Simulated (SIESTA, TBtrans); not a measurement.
# point contact of two Ir(111) tips, apexes (Ir and Ir) 2.74 Å apart as built, 3 x 3 cell (relaxed at zero bias, lead layers held): electron transport

The experiment to be met: low-temperature conductance histograms of Rh, Pd, Ir and Pt show a single peak, centred between 1.5 and 2.5 G0, taken as a one-atom contact (Quantum properties of atomic-sized conductors (review, 2002), arXiv cond-mat/0208239). Aim: how much does the transmission of point contact of two Ir(111) tips, apexes (Ir and Ir) 2.74 Å apart as built, 3 x 3 cell (relaxed at zero bias, lead layers held) hang on the level of theory, and what does each level cost? The current runs along the third cell vector; the first and last atoms are layers of the leads.

Calculated with SIESTA 5.4.2 and TBtrans 5.4.2; PBE, numerical atomic orbitals (SZP), PseudoDojo norm-conserving files converted to PSML; other levels are named step by step, in the first sound run; inputs show where later runs differ.

## 1. The starting structure

The cell holds 71 atoms: 71 Ir. Its edges and angles: a = 8.210 Å, b = 8.210 Å, c = 24.860 Å, α = 90.0°, β = 90.0°, γ = 60.0°. Regions: left electrode layer, 27 atoms (27 Ir); scattering region, 17 atoms (17 Ir); right electrode layer, 27 atoms (27 Ir). The structure's axis is c.

## 2. Relaxation with the leads held

Contact distances set the coupling to the leads, so they are relaxed before any transport step; the lead layers are held so that they stay copies of the electrode cell.

RELAX.fdf

```
SystemLabel RELAX
NumberOfAtoms 71
NumberOfSpecies 1
%block ChemicalSpeciesLabel
  1 77 Ir
%endblock ChemicalSpeciesLabel
LatticeConstant 1.0 Ang
%block LatticeVectors
  8.209510 0.000000 0.000000
  4.104755 7.109644 0.000000
  0.000000 0.000000 24.860021
%endblock LatticeVectors
AtomicCoordinatesFormat Ang
%block AtomicCoordinatesAndAtomicSpecies
  0.000000 0.000000 1.117173 1
  1.368252 2.369881 1.117173 1
  2.736503 4.739763 1.117173 1
  2.736503 0.000000 1.117173 1
  4.104755 2.369881 1.117173 1
  5.473006 4.739763 1.117173 1
  5.473006 0.000000 1.117173 1
  6.841258 2.369881 1.117173 1
  8.209510 4.739763 1.117173 1
  1.368252 0.789960 3.351518 1
  2.736503 3.159842 3.351518 1
  4.104755 5.529723 3.351518 1
  4.104755 0.789960 3.351518 1
  5.473006 3.159842 3.351518 1
  6.841258 5.529723 3.351518 1
  6.841258 0.789960 3.351518 1
  8.209510 3.159842 3.351518 1
  9.577761 5.529723 3.351518 1
  2.736503 1.579921 5.585864 1
  4.104755 3.949802 5.585864 1
  5.473006 6.319684 5.585864 1
  5.473006 1.579921 5.585864 1
  6.841258 3.949802 5.585864 1
  8.209510 6.319684 5.585864 1
  8.209510 1.579921 5.585864 1
  9.577761 3.949802 5.585864 1
  10.946013 6.319684 5.585864 1
  5.473006 4.739763 7.820209 1
  4.104755 2.369881 7.820209 1
  6.841258 2.369881 7.820209 1
  5.473006 3.159842 9.942838 1
  5.473006 3.159842 12.682838 1
  5.473006 4.739763 14.805466 1
  4.104755 2.369881 14.805466 1
  6.841258 2.369881 14.805466 1
  2.736503 1.579921 17.039811 1
  4.104755 3.949802 17.039811 1
  5.473006 6.319684 17.039811 1
  5.473006 1.579921 17.039811 1
  6.841258 3.949802 17.039811 1
  8.209510 6.319684 17.039811 1
  8.209510 1.579921 17.039811 1
  9.577761 3.949802 17.039811 1
  10.946013 6.319684 17.039811 1
  0.000000 0.000000 19.274157 1
  1.368252 2.369881 19.274157 1
  2.736503 4.739763 19.274157 1
  2.736503 0.000000 19.274157 1
  4.104755 2.369881 19.274157 1
  5.473006 4.739763 19.274157 1
  5.473006 0.000000 19.274157 1
  6.841258 2.369881 19.274157 1
  8.209510 4.739763 19.274157 1
  1.368252 0.789960 21.508503 1
  2.736503 3.159842 21.508503 1
  4.104755 5.529723 21.508503 1
  4.104755 0.789960 21.508503 1
  5.473006 3.159842 21.508503 1
  6.841258 5.529723 21.508503 1
  6.841258 0.789960 21.508503 1
  8.209510 3.159842 21.508503 1
  9.577761 5.529723 21.508503 1
  2.736503 1.579921 23.742848 1
  4.104755 3.949802 23.742848 1
  5.473006 6.319684 23.742848 1
  5.473006 1.579921 23.742848 1
  6.841258 3.949802 23.742848 1
  8.209510 6.319684 23.742848 1
  8.209510 1.579921 23.742848 1
  9.577761 3.949802 23.742848 1
  10.946013 6.319684 23.742848 1
%endblock AtomicCoordinatesAndAtomicSpecies
XC.Functional GGA
XC.Authors PBE
PAO.BasisSize SZP
PAO.EnergyShift 0.01 Ry
PAO.SplitNorm 0.15
Mesh.Cutoff 200 Ry
ElectronicTemperature 1000 K
Spin non-polarized
MaxSCFIterations 70
SCF.MustConverge true
SCF.DM.Tolerance 0.001
SCF.H.Tolerance 0.01 eV
SCF.Mixer.Method Pulay
SCF.Mixer.Weight 0.05
SCF.Mixer.History 10
WriteMullikenPop 1
%block kgrid.MonkhorstPack
  2 0 0 0.0
  0 2 0 0.0
  0 0 1 0.0
%endblock kgrid.MonkhorstPack
MD.TypeOfRun Broyden
MD.Steps 30
MD.MaxForceTol 0.06 eV/Ang
MD.MaxDispl 0.15 Ang
Geometry.Must.Converge false
WriteForces true
WriteMDXmol true
%block Geometry.Constraints
  atom [1 -- 27]
  atom [36 -- 71]
%endblock Geometry.Constraints
```

Run with:

```
OMP_NUM_THREADS=1 mpirun -n 8 siesta RELAX.fdf > relax.out
```

What it wrote:

```text
[set-up: chosen lines alone; mixer, timer, moment and ruler lines and repeats of a warning are left out throughout]
                           *  WELCOME TO SIESTA  *
reinit: Reading from file RELAX.fdf
reinit: System Label: RELAX
Semicore shell(s) with  8 electrons included in the valence for Ir
%block PAO.Basis                 # Define Basis set
# WARNING: This information might be incomplete!
Ir                    5                    # Species label, number of l-shells
 n=5   0   1                         # n, l, Nzeta
   2.552
   1.000
 n=6   0   1                         # n, l, Nzeta
   5.960
   1.000
 n=5   1   1                         # n, l, Nzeta
   3.009
   1.000
 n=6   1   1                         # n, l, Nzeta
   5.960
   1.000
 n=5   2   1                         # n, l, Nzeta
   4.830
   1.000
%endblock PAO.Basis
siesta: System type = bulk
initatomlists: Number of atoms, orbitals, and projectors:     71   923  2272
redata: Spin configuration                          = none
redata: Mesh Cutoff                                 =   200.0000 Ry
redata: Max. number of SCF Iter                     =       70
Total number of electrons:  1207.000000
siesta: k-grid: Number of k-points = 4
  [ 1 -- 27 ]
  [ 36 -- 71 ]
                        Begin Broyden opt. move =      0
Attempting to read DM from file... Failed...
InitMesh: MESH = 64 x 64 x 216 = 884736
InitMesh: Mesh cutoff (required, used) =   200.000   208.644 Ry
[...]
iscf     Eharris(eV)        E_KS(eV)     FreeEng(eV)     dDmax    Ef(eV) dHmax(eV)
   scf:    1  -221538.802155  -221495.200869  -221497.153725  1.925669  0.292190 79.261670
   scf:    2  -166829.159700  -205985.695056  -205987.197321  1.793358 -0.322506395.662966
   scf:    3  -221611.361971  -222232.480442  -222234.322364  1.604640 -0.073199 17.567912
   scf:    4  -221972.875758  -222169.605422  -222171.456744  0.088325 -0.137312 30.800934
   scf:    5  -222247.076874  -222249.628178  -222251.479187  0.097893 -0.240568 12.143269
   scf:    6  -222261.016503  -222263.489245  -222265.430665  0.118237 -0.689223  9.536581
   scf:    7  -222275.217861  -222272.355997  -222274.271333  0.102052 -0.806637  7.219458
   scf:    8  -222280.277011  -222280.698360  -222282.709533  0.156614 -1.594333  7.543582
   scf:    9  -222286.192465  -222284.434375  -222286.490284  0.056588 -1.612424  3.037722
   scf:   10  -222281.965113  -222284.633618  -222286.742839  0.074514 -1.698370  4.212177
   scf:   11  -222283.822207  -222285.659284  -222287.755836  0.056267 -1.721132  3.124599
   scf:   12  -222284.373195  -222285.935129  -222288.062996  0.072362 -1.729818  3.113750
[... 151 or more further cycles, with the geometry moves between them ...]
   scf:   12  -222291.372167  -222291.372360  -222293.354011  0.000201 -1.741149  0.013536
   scf:   13  -222291.372431  -222291.372402  -222293.354040  0.000309 -1.741462  0.004103
SCF Convergence by DM+H criterion
max |DM_out - DM_in|         :     0.0003094708
max |H_out - H_in|      (eV) :     0.0041027270
SCF cycle converged after 13 iterations
[...]
siesta: E_KS(eV) =          -222291.3724
[...]
Max    0.117743    constrained
[...]
[... cut ...]
[...]
outcoor: Relaxed atomic coordinates (Ang):
[...]
siesta: Final energy (eV):
siesta:  Band Struct. =  -38572.165945
siesta:       Kinetic =   62680.880748
siesta:       Hartree =  389273.152407
siesta:         Edftu =       0.000000
siesta:       Eso     =       0.000000
siesta:    Ext. field =       0.000000
siesta:         Exch. =  -39649.937598
siesta:         Corr. =   -2627.706412
siesta:     Bulk bias =       0.000000
siesta:   Exch.-corr. =  -42277.644010
siesta:  Ion-electron = -849627.104258
siesta:       Ion-ion =  217659.342729
siesta:       Ekinion =       0.000000
siesta: D3 dispersion =       0.000000
siesta:         Total = -222291.372384
siesta:         Fermi =      -1.740885
[...]
WARNING: BASIS_ENTHALPY and BASIS_HARRIS_ENTHALPY files are deprecated. They will be removed in future releases.
[...]
Job completed
Job completed
```

It took 15 min on 8 MPI ranks of Arm Neoverse V1, shared host; peak memory 1.7 GiB.

Step by step:

```csv
step,energy less that of the first step (eV)
1,0.0000
2,-2.5411
3,-3.8099
5,-3.8351
6,-3.5517
7,-4.6983
8,-4.7232
10,-4.7513
11,-4.7524
12,-4.7553
```

The atoms that moved most (Å):

```csv
atom,dx,dy,dz,length
Ir32,0.002,0.001,0.356,0.356
Ir31,0.000,0.000,-0.349,0.349
Ir33,0.001,-0.111,0.219,0.246
Ir35,-0.096,0.056,0.219,0.246
Ir34,0.098,0.057,0.218,0.246
Ir29,0.098,0.057,-0.206,0.235
Ir30,-0.097,0.057,-0.206,0.235
Ir28,0.001,-0.112,-0.206,0.235
```

Numbers from this step:

```
free energy                            : -222293.3545 eV
Fermi energy                           : -1.741 eV
orbitals                               : 923
largest force component on a free atom : 0.04160 eV/Å
geometry steps                         : 12
```

The path lists 10 of the run's 12 geometries, picked evenly, with step numbers rebuilt afterwards that can be off by one.

## 3. The electrode

This step: PBE, numerical atomic orbitals (SZP), PseudoDojo norm-conserving files converted to PSML; periodic bulk run (SIESTA 5.4.2).

System of this step: principal layer of the lead. It takes space group Fm-3m (No. 225, cubic). The conventional cell has a = 3.870 Å, b = 3.870 Å, c = 3.870 Å, α = 90.00°, β = 90.00°, γ = 90.00°. Ir has 12 Ir at 2.74 Å nearest.

First the electrode alone: a periodic run of one principal layer, saved for the self-energies. Its Fermi level is the reference for all that follows.

ELEC.fdf

```
SystemLabel ELEC
NumberOfAtoms 27
NumberOfSpecies 1
%block ChemicalSpeciesLabel
  1 77 Ir
%endblock ChemicalSpeciesLabel
LatticeConstant 1.0 Ang
%block LatticeVectors
  8.209510 0.000000 0.000000
  4.104755 7.109644 0.000000
  0.000000 0.000000 6.703037
%endblock LatticeVectors
AtomicCoordinatesFormat Ang
%block AtomicCoordinatesAndAtomicSpecies
  0.000000 0.000000 1.117173 1
  1.368252 2.369881 1.117173 1
  2.736503 4.739763 1.117173 1
  2.736503 0.000000 1.117173 1
  4.104755 2.369881 1.117173 1
  5.473006 4.739763 1.117173 1
  5.473006 0.000000 1.117173 1
  6.841258 2.369881 1.117173 1
  8.209510 4.739763 1.117173 1
  1.368252 0.789960 3.351518 1
  2.736503 3.159842 3.351518 1
  4.104755 5.529723 3.351518 1
  4.104755 0.789960 3.351518 1
  5.473006 3.159842 3.351518 1
  6.841258 5.529723 3.351518 1
  6.841258 0.789960 3.351518 1
  8.209510 3.159842 3.351518 1
  9.577761 5.529723 3.351518 1
  2.736503 1.579921 5.585864 1
  4.104755 3.949802 5.585864 1
  5.473006 6.319684 5.585864 1
  5.473006 1.579921 5.585864 1
  6.841258 3.949802 5.585864 1
  8.209510 6.319684 5.585864 1
  8.209510 1.579921 5.585864 1
  9.577761 3.949802 5.585864 1
  10.946013 6.319684 5.585864 1
%endblock AtomicCoordinatesAndAtomicSpecies
XC.Functional GGA
XC.Authors PBE
PAO.BasisSize SZP
PAO.EnergyShift 0.01 Ry
PAO.SplitNorm 0.15
Mesh.Cutoff 250 Ry
ElectronicTemperature 300 K
Spin non-polarized
MaxSCFIterations 200
SCF.MustConverge true
SCF.DM.Tolerance 0.0001
SCF.H.Tolerance 0.001 eV
SCF.Mixer.Method Pulay
SCF.Mixer.Weight 0.05
SCF.Mixer.History 10
WriteMullikenPop 1
%block kgrid.MonkhorstPack
  3 0 0 0.0
  0 3 0 0.0
  0 0 14 0.0
%endblock kgrid.MonkhorstPack
Diag.ParallelOverK true
TS.HS.Save true
TS.DE.Save true
```

Run with:

```
OMP_NUM_THREADS=1 mpirun -n 8 siesta ELEC.fdf > periodic.lead.out
```

What it wrote:

```text
[set-up: chosen lines alone; mixer, timer, moment and ruler lines and repeats of a warning are left out throughout]
                           *  WELCOME TO SIESTA  *
reinit: Reading from file ELEC.fdf
reinit: System Label: ELEC
Semicore shell(s) with  8 electrons included in the valence for Ir
%block PAO.Basis                 # Define Basis set
# WARNING: This information might be incomplete!
Ir                    5                    # Species label, number of l-shells
 n=5   0   1                         # n, l, Nzeta
   2.552
   1.000
 n=6   0   1                         # n, l, Nzeta
   5.960
   1.000
 n=5   1   1                         # n, l, Nzeta
   3.009
   1.000
 n=6   1   1                         # n, l, Nzeta
   5.960
   1.000
 n=5   2   1                         # n, l, Nzeta
   4.830
   1.000
%endblock PAO.Basis
siesta: System type = bulk
initatomlists: Number of atoms, orbitals, and projectors:     27   351   864
redata: Spin configuration                          = none
redata: Mesh Cutoff                                 =   250.0000 Ry
redata: Max. number of SCF Iter                     =      200
Total number of electrons:   459.000000
siesta: k-grid: Number of k-points = 68
Attempting to read DM from file... Failed...
InitMesh: MESH = 72 x 72 x 64 = 331776
InitMesh: Mesh cutoff (required, used) =   250.000   251.953 Ry
[...]
iscf     Eharris(eV)        E_KS(eV)     FreeEng(eV)     dDmax    Ef(eV) dHmax(eV)
   scf:    1   -85128.119299   -84538.612093   -84538.647588  1.927657  0.726131  5.908510
   scf:    2   -84542.249102   -84540.441088   -84540.477068  0.008780  0.592241  5.490027
   scf:    3   -84559.894202   -84552.306650   -84552.357839  0.101406 -1.131808  0.140757
   scf:    4   -84552.340603   -84552.324483   -84552.375478  0.001900 -1.097850  0.053878
   scf:    5   -84552.341105   -84552.332955   -84552.384002  0.002889 -1.102433  0.110611
   scf:    6   -84552.346416   -84552.341957   -84552.393074  0.003008 -1.048811  0.032382
   scf:    7   -84552.342581   -84552.342285   -84552.393379  0.000274 -1.052910  0.020839
   scf:    8   -84552.342399   -84552.342348   -84552.393484  0.000277 -1.057147  0.009508
   scf:    9   -84552.342343   -84552.342346   -84552.393484  0.000010 -1.057312  0.008951
   scf:   10   -84552.342374   -84552.342360   -84552.393498  0.000034 -1.058011  0.006999
mix: Pulay -- inversion failed, > SVD [rank/size] 5 / 9
   scf:   11   -84552.342359   -84552.342360   -84552.393498  0.000004 -1.058102  0.006770
   scf:   12   -84552.342407   -84552.342387   -84552.393520  0.000134 -1.060616  0.000123
   scf:   13   -84552.342387   -84552.342387   -84552.393520  0.000003 -1.060586  0.000020
SCF Convergence by DM+H criterion
max |DM_out - DM_in|         :     0.0000032695
max |H_out - H_in|      (eV) :     0.0000201152
SCF cycle converged after 13 iterations
[...]
siesta: E_KS(eV) =           -84552.3424
[...]
Max    0.000468    constrained
[...]
siesta: Final energy (eV):
siesta:  Band Struct. =  -14482.796468
siesta:       Kinetic =   23792.337469
siesta:       Hartree =   11076.299989
siesta:         Edftu =       0.000000
siesta:       Eso     =       0.000000
siesta:    Ext. field =       0.000000
siesta:         Exch. =  -15075.119579
siesta:         Corr. =   -1004.317054
siesta:     Bulk bias =       0.000000
siesta:   Exch.-corr. =  -16079.436634
siesta:  Ion-electron =  -48948.714593
siesta:       Ion-ion =  -54392.828619
siesta:       Ekinion =       0.000000
siesta: D3 dispersion =       0.000000
siesta:         Total =  -84552.342387
siesta:         Fermi =      -1.060586
[...]
WARNING: BASIS_ENTHALPY and BASIS_HARRIS_ENTHALPY files are deprecated. They will be removed in future releases.
[...]
Mulliken Atomic Populations:
Atom #   charge [q] valence [e]  Species
     1     0.000002   16.999998  Ir
     2     0.000002   16.999998  Ir
     3     0.000003   16.999997  Ir
     4     0.000002   16.999998  Ir
     5     0.000002   16.999998  Ir
     6     0.000002   16.999998  Ir
     7     0.000002   16.999998  Ir
     8     0.000003   16.999997  Ir
     9     0.000003   16.999997  Ir
    10    -0.000005   17.000005  Ir
    11    -0.000005   17.000005  Ir
    12    -0.000005   17.000005  Ir
    13    -0.000005   17.000005  Ir
    14    -0.000005   17.000005  Ir
    15    -0.000005   17.000005  Ir
    16    -0.000005   17.000005  Ir
    17    -0.000005   17.000005  Ir
    18    -0.000006   17.000006  Ir
    19     0.000003   16.999997  Ir
    20     0.000003   16.999997  Ir
    21     0.000003   16.999997  Ir
    22     0.000003   16.999997  Ir
    23     0.000003   16.999997  Ir
    24     0.000003   16.999997  Ir
    25     0.000003   16.999997  Ir
    26     0.000003   16.999997  Ir
    27     0.000003   16.999997  Ir
--------------------
 Total     0.000000
[...]
Job completed
Job completed
```

Run time: 31 s. Hardware: 8 MPI ranks; peak memory 1.6 GiB.

Numbers from this step:

| Quantity | Value |
| --- | --- |
| free energy | -84552.3935 eV |
| Fermi energy | -1.061 eV |
| orbitals | 351 |
| largest coupling past the next principal layer | 0 eV |

SIESTA lists orbital radii in bohr. The longest on the lead's atoms, 5.96 bohr, is 3.15 Å, so two such orbitals overlap up to 6.31 Å; the nearest atoms of layers two apart are 9.08 Å apart. The projectors of the pseudopotentials let the Hamiltonian reach a little farther than the overlap.

The open system couples each principal layer to its neighbours alone. The stored Hamiltonian has no element past the next layer.

[end of part 1 of 3]

[Logs are printed without paths, hosts, clocks, repeated set-up lines and the standing remarks that a program may print on its own settings, such as how far it seeks lower states.]

[Hosts, paths, dates, database ids (printed as entryN), source tags and the programs' standing remarks are cut or masked in the printed files.]

[The hand estimate by Mott's formula is printed only where it lies within 25 % of the full integral.]
